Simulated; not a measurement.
# V_Li (−1) in a 81-atom cell of Li2O (Fm-3m), part 2 of 2

Wanted: the geometry of V_Li at charge −1 in Li2O (Fm-3m), and the states that it brings. We take a cell of 81 host atoms with 1 Li taken out.

Plane-wave PAW DFT, PBEsol; relaxation and single points of a defect supercell at fixed charge in a uniform background.

So far: The structure; Relaxation, PBEsol.

## Step 3: Levels and charges at this geometry

Level of this step: plane-wave PAW DFT, PBEsol; single point of a charged defect supercell on the structure relaxed with PBEsol; PAW set soft_1.

The relaxed structure is kept and the sampling changed to a 2×2×2 shifted mesh. This run also reports how far each state near the gap is spread.

The sampling is now a 2×2×2 shifted mesh.

The input, qm1.point/input.yaml:

```yaml
crystal:
  checkpoint: "../qm1.relax.run"
  host: checkpoint
total_charge: -1
basis:
  ecutwfc: 420
  xc_grid: 2
hamiltonian:
  xc: pbesol
  pseudopotentials: { kind: paw, paw: { folder: soft_1 }, xc_functional: pbe }
kpoints:
  mp_grid: { grid: [2, 2, 2], shift: [0.5, 0.5, 0.5] }
scf:
  occupations: { method: fermi_dirac, width: 0.01 }
  max_iter: 100
output:
  forces: true
  eigenvalues: true
  charged_corrections:
    epsilon: 2.94
    static_epsilon: 7.44
    defect_position: [0.25, 0.583333, 0.583333]
  eigenstates: { localisation: true }
  populations: true
  band_densities: [{ bands: [v1, v1] }, { bands: [c1, c1] }]
  write_density: true
  write_potential: true
  volumetric_format: npy
  elf: true
checkpoint:
  read: "../qm1.relax.run"
  write: "../qm1.point.run"
  compress: false
  write_wavefunctions: false
  write_every: 100000
```

On the command line:

```bash
dft run input.yaml --threads 4 --pin off --max-ram 7536MiB --backend cpu --events-out ev --progress --plain --runs-dir out
```

Numbers of over 12 decimals in the logs are rounded to 6 here.

Log:

```text
[...]
crystal.checkpoint: the structure is that of <dir>, a `relax` run, at its step 6: its result, under pbesol at a charge of -1 e; 80 atoms read, 0 with a starting moment; crystal.structure_sha256 for this input is
[...]
Crystal: 80 atoms, lattice volume = 647.690 Å³
Basis set: ecut = 420 eV, 12627 PW (Γ), exchange–correlation on 144×144×144 points (8 copies of the dense FFT grid, shifted against one another)
Bands: 241, of which v1, the nominal top of the filled ones, is band 161 counted from 1 (160 counted from 0)
Symmetry: 1 space group operations
[...]
k-points: 4 of 8 (time reversal used)
[...]
Stability of the state it starts from, as read at its close in the unpolarized treatment: not read negative (Ritz values of 1 − χ₀K, real part plus size of imaginary part, from 0.94 to 1.2, by its mixing steps under no symmetry)
[...]
iter 1 solved again at ethr=1.26e-6 eV; its pass at ethr=3.10e-3 eV (dr2=4.05e-3 eV) is discarded
[...]
SCF iter   6: F=-25977.470949 eV  HF=-25977.470949 eV  |F-HF|=1.06e-8  |Δ(HF+E_count)|=   2.39e-8  Δρ=1.66e-6  dr2=1.63e-8  ethr=3.11e-11  ⟨swp⟩=23.2  Hψ=7642  notcnv=0
SCF 1 converged in 6 iterations: F = -25977.470949 eV  dr2 = 1.63e-8
[...]
SCF converged after 6 iterations
Free energy (F): -25977.470949 eV
[...]
Internal energy: -25977.470949 eV  (E = F + TS)
E sigma→0 (E₀):  -25977.470949 eV
Fermi energy:    5.449367 eV
[...]
--- Forces (eV/Å), atoms counted from 1 ---
  atom   1  Li     0.01281561     0.01399808     0.01351892
  atom   2  Li    -0.01252895    -0.01022573    -0.01114023
  [... 13 atoms left out ...]
  atom  16  Li    -0.00716573    -0.00980732    -0.01631352
  [... 5 atoms left out ...]
  atom  22  Li    -0.00759366    -0.01519826    -0.00963291
  [... 2 atoms left out ...]
  atom  25  Li    -0.00569118    -0.00594709    -0.00397039
  atom  26  O      0.00850776     0.01257162     0.00854514
  [... 13 atoms left out ...]
  atom  40  Li    -0.01578580    -0.00715186    -0.00762868
  [... 2 atoms left out ...]
  atom  43  Li    -0.00737634    -0.00704392    -0.00717282
  atom  44  O      0.00631717     0.00294903     0.00734717
  [... 4 atoms left out ...]
  atom  49  Li    -0.00646454    -0.00644402    -0.00824501
  atom  50  O      0.00624838     0.01080660     0.00435249
  [... 2 atoms left out ...]
  atom  53  O      0.00422371     0.00189348     0.00060505
  [... 27 atoms left out ...]
  max |Σ_I F_I| component: 5.43e-7 eV/Å
--- Charged-cell corrections in eV (Makov–Payne, q = -1.000 e, ε = 2.940 of the electrons, 7.440 with the ions) ---
[...]
E_corr1          = +0.817507  (monopole, q²α_M/2εL)
  F Makov-Payne    = n/a  (the rows are of the electrons' constant alone; dft place-levels tells what screens the charge)
[...]
--- Band table (eV) ---
[...]
[... further k-points left out ...]
--- Löwdin populations: 80 sites ---
  site symbol       q [e]
     0     Li      2.2861
     1     Li      2.2858
  [... 13 atoms left out ...]
    15     Li      2.2824
  [... 5 atoms left out ...]
    21     Li      2.2824
  [... 2 atoms left out ...]
    24     Li      2.2826
    25      O      7.2940
  [... 13 atoms left out ...]
    39     Li      2.2824
  [... 2 atoms left out ...]
    42     Li      2.2826
    43      O      7.2940
  [... 4 atoms left out ...]
    48     Li      2.2826
    49      O      7.2940
  [... 2 atoms left out ...]
    52      O      7.2937
  [... 27 atoms left out ...]
  spilling = 0.013413 (of n_electrons = 322.000000)
--- Band densities, each state counted as filled ---
  window                                       electrons  max residual (eV)  cut levels
  bands: [v1, v1]                               2.000000             3.4e-9           1
  bands: [c1, c1]                               2.000000             5.3e-5           0
```

Elapsed: 33 s, on 4 threads of Intel Xeon 6975P-C (Granite Rapids), shared host; peak memory 3.1 GiB.

The column dr2 measures how far the density is from self-consistency, as an energy; F and HF (Harris–Foulkes) agree once it is small.

Under PBEsol at a 2×2×2 shifted mesh the largest force component on this structure is 0.02 eV/Å.

States next to the filling edge at the first k-point, on the run's own zero (eigenstates.tsv). The participation number counts the atoms that a state is spread over, of 80; bands count from 0.

```csv
spin,band,energy (eV),occupation,participation,largest share on,share
both,155,2.571,2.00,24.2,O44,0.11
both,156,2.658,2.00,17.1,O53,0.18
both,157,2.658,2.00,24.7,O44,0.11
both,158,2.659,2.00,24.2,O50,0.12
both,159,2.845,2.00,29.5,O44,0.08
both,160,2.845,2.00,29.5,O50,0.07
both,161,8.345,0.00,76.9,Li25,0.02
both,162,8.421,0.00,73.4,Li54,0.02
both,163,8.485,0.00,74.1,Li70,0.02
both,164,8.485,0.00,74.1,Li76,0.02
both,165,8.941,0.00,71.4,Li16,0.03
```

Under PBEsol at the first k-point of a 2×2×2 shifted mesh, the highest filled state is spread over 29 of 80 atoms, and the lowest empty one, 5.50 eV above it, is spread over 77 of 80 atoms.

Löwdin populations of the atoms near the centre, and their excess over far atoms of the same element, which can also hold differences between inequivalent host sites (the log counts sites from 0):

```csv
atom,distance from the centre (Å),electrons,excess
Li40,2.05,2.282,-0.003
Li16,2.05,2.282,-0.003
Li22,2.05,2.282,-0.003
Li49,2.06,2.283,-0.003
Li43,2.06,2.283,-0.003
Li25,2.06,2.283,-0.003
O53,2.10,7.294,0.015
O50,2.10,7.294,0.015
```

Smooth density of the highest filled band in the ac plane at fractional y = 0.583, through the centre, with atoms of Li within 0.45 Å of it.

Values in units of 1e-2 Å⁻³, 13 rows by 16 columns, each cell a mean:
```
0.2 0.4 0.2 0.0 0.0 0.1 0.4 0.3 0.0 0.0 0.0 0.4 0.5 0.1 0.0 0.0
0.0 0.1 0.0 0.0 0.1 0.0 0.0 0.1 0.0 0.0 0.0 0.0 0.1 0.0 0.0 0.1
0.3 0.1 0.0 0.1 0.4 0.6 0.2 0.0 0.0 0.1 0.3 0.1 0.0 0.0 0.2 0.5
2.0 0.8 0.1 0.0 0.3 1.5 1.5 0.3 0.0 0.1 0.7 1.0 0.3 0.0 0.1 0.8
1.2 1.5 0.3 0.0 0.0 0.2 1.0 0.6 0.1 0.0 0.1 0.7 0.6 0.1 0.0 0.1
0.1 0.3 0.2 0.0 0.0 0.0 0.1 0.2 0.1 0.0 0.0 0.0 0.1 0.1 0.0 0.0
0.1 0.0 0.0 0.1 0.2 0.2 0.1 0.0 0.0 0.1 0.1 0.0 0.0 0.0 0.1 0.2
0.7 0.2 0.0 0.1 0.8 1.8 0.8 0.1 0.0 0.2 0.7 0.6 0.1 0.0 0.1 0.5
0.7 0.7 0.1 0.0 0.2 1.2 1.6 0.4 0.0 0.0 0.2 1.0 0.6 0.1 0.0 0.1
0.1 0.2 0.1 0.0 0.0 0.1 0.4 0.4 0.1 0.0 0.0 0.1 0.3 0.1 0.0 0.0
0.0 0.0 0.0 0.0 0.1 0.1 0.0 0.1 0.0 0.1 0.1 0.0 0.0 0.0 0.0 0.1
0.5 0.1 0.0 0.1 0.4 0.7 0.2 0.0 0.0 0.3 0.7 0.3 0.0 0.0 0.1 0.5
1.1 0.6 0.1 0.0 0.1 0.9 1.0 0.2 0.0 0.1 0.6 1.1 0.4 0.0 0.0 0.3
```
Columns run along a (9.7 Å), rows up along c (9.7 Å). Atoms in or near the plane, at fractional coordinates: Li at (0.25, 0.25), Li at (0.25, 0.92), Li at (0.58, 0.25), Li at (0.58, 0.59), Li at (0.58, 0.92), Li at (0.92, 0.25), Li at (0.91, 0.59), Li at (0.91, 0.92).

Smooth density of the lowest empty band in the ac plane at fractional y = 0.583, through the centre, with atoms of Li within 0.45 Å of it.

Ten steps, logarithmic in the rise over the least value, from '_' (0.63 × 1e-3 Å⁻³) to '@' (8.37 × 1e-3 Å⁻³), each cell a mean:
```
--====--====**==--::------==++**==::::------==++++==--
**########++##**++++********++##**++**********++##**++
%%%%@@@@%%%%##******##%%%%%%##******##%%%%%%####******
%%@@@@@@@@@@%%++==**%%%%@@@@%%##++++##%%%%@@%%%%**==++
**%%@@@@@@@@%%##====##%%@@@@%%%%**==++##%%@@@@%%##++==
==**%%@@@@@@%%##==__==##%%%%%%%%**::..++##%%%%%%##++..
--==**##%%%%%%**==--..==**##%%##**------++##%%%%##++::
==--__++**####++::::--__--******++::----__==**##**==..
==++----++****++==::==++======**==----==----==++**----
######**********++**########++##**++****##****++##**++
%%%%%%%%%%##******##%%%%@@%%%%##++++##%%%%%%%%##******
##@@@@@@@@%%##****##%%@@@@@@@@%%++==##%%@@@@@@%%##==++
**%%@@@@@@@@%%**==++##@@@@@@@@%%**==++##%%@@@@@@##++--
::**%%@@@@@@%%**--..**%%@@@@@@%%##--__++##%%@@%%%%**..
====**%%@@@@%%##==::--**%%@@@@%%##====--++##%%%%##**--
====::++##%%##**==------**##%%##**--====..==**####++::
----::::==++##++--..::..--++**##++--::------==++**==::
**********==****==++++**++++==##++==++********++##**++
##%%%%%%%%##********########********##%%%%%%%%##******
##%%@@@@@@%%##++==**%%%%%%%%%%##==++##%%@@@@@@%%##++==
++##%%@@@@@@%%**--++##%%@@@@%%##++--++##%%@@@@@@%%**--
..++##%%@@@@%%**--__++##%%@@%%%%**::..++##%%@@%%%%**::
==--++##%%%%%%**==----++##%%%%##**------++##%%%%##**--
====__==**####++----==__==**####++::--==__==**####++..
```
Columns run along a (9.7 Å), rows up along c (9.7 Å). Atoms in or near the plane, at fractional coordinates: Li at (0.25, 0.25), Li at (0.25, 0.92), Li at (0.58, 0.25), Li at (0.58, 0.59), Li at (0.58, 0.92), Li at (0.92, 0.25), Li at (0.91, 0.59), Li at (0.91, 0.92).

Electrostatic potential energy in the ac plane at fractional y = 0.583, through the centre, with atoms of Li within 0.45 Å of it. With pseudopotentials it is smooth inside the atoms' cores, unlike the true potential.

Ten even steps from '_' (-27 eV) to '@' (8 eV), each cell a mean:
```
@@%%@@@@%%==::++%%@@%%@@@@##==::++%%@@%%@@@@##--::++%%
%%@@@@@@%%--____==%%@@@@@@%%--____++%%@@@@@@%%--____++
##@@@@@@@@##::__::##@@@@@@@@**::__--##@@@@@@@@**::__--
%%@@@@@@@@@@##++++%%@@@@@@@@@@##++**%%@@@@@@@@@@##++++
@@@@@@@@@@@@@@@@%%@@@@@@@@@@@@@@@@%%@@@@@@@@@@@@@@@@%%
@@@@@@@@@@@@@@@@@@@@@@@@@@@@@@@@@@@@@@@@@@@@@@@@@@@@@@
**%%@@@@@@@@@@@@@@####@@@@@@@@@@@@%%**##@@@@@@@@@@@@%%
####@@@@@@@@@@@@@@%%**%%@@%%####%%%%****%%@@%%####%%%%
@@@@@@@@@@@@@@@@@@@@@@@@@@##==::==%%@@%%@@@@##--::++%%
%%@@@@@@@@@@@@@@@@@@@@@@@@%%--____==%%@@@@@@%%--____==
##@@@@@@@@@@@@@@@@@@@@@@@@@@##::__--##@@@@@@@@**::__--
%%@@@@@@@@@@@@@@@@@@@@@@@@@@%%##****%%@@@@@@@@%%##****
@@@@@@@@@@@@@@@@@@@@@@@@@@@@@@@@@@@@@@@@@@@@@@@@@@@@@@
%%@@@@@@@@@@@@@@@@@@@@@@@@@@@@@@@@@@@@@@@@@@@@@@@@@@@@
++##@@@@@@@@@@@@@@%%%%@@@@@@@@@@@@%%**##@@@@@@@@@@@@%%
**++%%@@%%##%%%%@@##**%%@@%%##%%@@%%**++%%@@%%####%%@@
@@%%@@@@%%==::++%%@@%%@@@@##==::++%%%%%%@@@@##==::++%%
%%@@@@@@%%--____==%%@@@@@@%%--____++%%@@@@@@%%--____==
##@@@@@@@@##::__::##@@@@@@@@**::__--##@@@@@@@@**::__::
%%@@@@@@@@@@##++++##@@@@@@@@%%##++++%%@@@@@@@@%%##++++
@@@@@@@@@@@@@@@@%%@@@@@@@@@@@@@@@@%%@@@@@@@@@@@@@@@@%%
@@@@@@@@@@@@@@@@@@@@@@@@@@@@@@@@@@@@@@@@@@@@@@@@@@@@@@
++##@@@@@@@@@@@@%%**##@@@@@@@@@@@@%%**##@@@@@@@@@@@@%%
**++%%@@%%##%%@@%%**++%%@@%%##%%@@%%**++%%@@%%##%%@@@@
```
Columns run along a (9.7 Å; values clipped at the 3rd and 97th percentile), rows up along c (9.7 Å). Atoms in or near the plane, at fractional coordinates: Li at (0.25, 0.25), Li at (0.25, 0.92), Li at (0.58, 0.25), Li at (0.58, 0.59), Li at (0.58, 0.92), Li at (0.92, 0.25), Li at (0.91, 0.59), Li at (0.91, 0.92).

From the caveats of place-levels on the PBEsol run of this state at a 2×2×2 shifted mesh, each cut to its opening words:

- charge −1: it parts from the run at its places by a charge that spreads by about 3 Å along one vector (1.4 Å or more is wide), by its potential at epsilon 2.94, taken for [...]
- charge −1: its displacements don't fall off away from the defect: farther atoms stand 0.015 Å off the host's places

## Step 4: Summary of results

```yaml
charge: −1
total_moment: none, the run has no spin polarisation
energy_gained_in_the_first_finished_relaxation_of_this_state_as_set_up: 2.11 eV, from the randomly displaced start
largest_displacement_from_the_ideal_sites: 0.24 Å
atoms_nearest_to_the_centre: Li 2.05, Li 2.05, Li 2.05, Li 2.06, Li 2.06, Li 2.06, O 2.10, O 2.10, O 2.10, O 2.11 Å
highest_filled_state_at_the_first_k_point: spread over 29 of 80 atoms
lowest_empty_state_at_the_first_k_point: 5.50 eV above it, spread over 77 of 80 atoms
```

**Reading.** At charge −1 the cell relaxes by 2.11 eV from its start (a figure that depends in part on that start) in its first finished relaxation; after the last one (PBEsol) atoms stand up to 0.24 Å from the ideal sites; at the first k-point the highest filled state is spread over 29 of 80 atoms and the lowest empty one lies 5.50 eV above it. place-levels (PBEsol) holds charge −1 at 0 μB, and puts (0/−1) at 0.26 eV above the valence top, with a gap of 4.88 eV. The energy fell by 2.111 eV from the randomly displaced start; against the sites as typed, Li16 ends farthest off, by 0.24 Å, once the mean shift is taken out. Against a neutral run at the same places, place-levels reads the difference in charge as wide (2.98 Å where it is widest against the cell, wide from 1.37 Å); the carrier so read can be that of either run. Limits: PBEsol makes the gap too small and tends to spread out bound carriers.

[Logs are printed without paths, hosts, clocks, repeated set-up lines and the standing remarks that a program may print on its own settings, such as how far it seeks lower states.]

[Hosts, paths, dates, database ids (printed as entryN), source tags and the programs' standing remarks are cut or masked in the printed files.]

[A defect's name tells the site on which it was built; relaxed atoms can leave that site.]

[For some hosts the program warned that the k-mesh of the response run may be too coarse for force constants and the static dielectric constant; such warnings are not shown here.]
